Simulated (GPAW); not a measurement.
Planning a run of GPAW 26.7.0 on CdSe (Cadmoselite). The input:

```python
import json
import numpy as np
from gpaw.mpi import world
from gpaw import GPAW

calc = GPAW('gs.gpw').fixed_density(kpts={'size': (6, 6, 4), 'gamma': True},
    nbands=173,
    convergence={'bands': 149},
    txt='nscf.txt')
calc.write('full.gpw', mode='all')
res = {}
kpts = calc.get_ibz_k_points()
res['kpts'] = kpts
res['eigenvalues'] = [calc.get_eigenvalues(kpt=k) for k in range(len(kpts))]
res['n_electrons'] = calc.get_number_of_electrons()

if world.rank == 0:
    with open('result.json', 'w') as f:
        json.dump(res, f, default=lambda x: x.tolist())
```

The database entry behind the starting cell differs from later determinations by our own check (inner coordinate of an old entry), so it need not match the best structure at ambient conditions.

```sh
mpirun -n 8 gpaw python run.py
```

The stored states that it reads are on a 6×6×4 mesh. Symmetry: P6_3mc, No. 186, hexagonal system. Conventional cell: a = 4.300 Å, b = 4.300 Å, c = 7.020 Å, α = 90.00°, β = 90.00°, γ = 120.00°. Nearest to Cd lie 4 Se at 2.61 to 2.70 Å. Nearest to Se lie 4 Cd at 2.61 to 2.70 Å. Farther neighbours and most contacts between anions are not listed.

Estimate wall time and host memory on 8 MPI ranks of Intel Xeon Platinum 8488C (Sapphire Rapids), shared host.

It took 42 s; on shared hardware allow 21 s to 83 s. Peak host memory was 1.8 GiB.

[Paths, hosts, dates, memory and timing lines, banners, echoed tables and standing remarks are left out of the program output.]

[Logs are printed without paths, hosts, clocks, repeated set-up lines and the standing remarks that a program may print on its own settings, such as how far it seeks lower states.]

[Runs of the session that timed out or met a known fault of the program may be left out.]

[Hosts, paths, dates, database ids (printed as entryN), source tags and the programs' standing remarks are cut or masked in the printed files.]
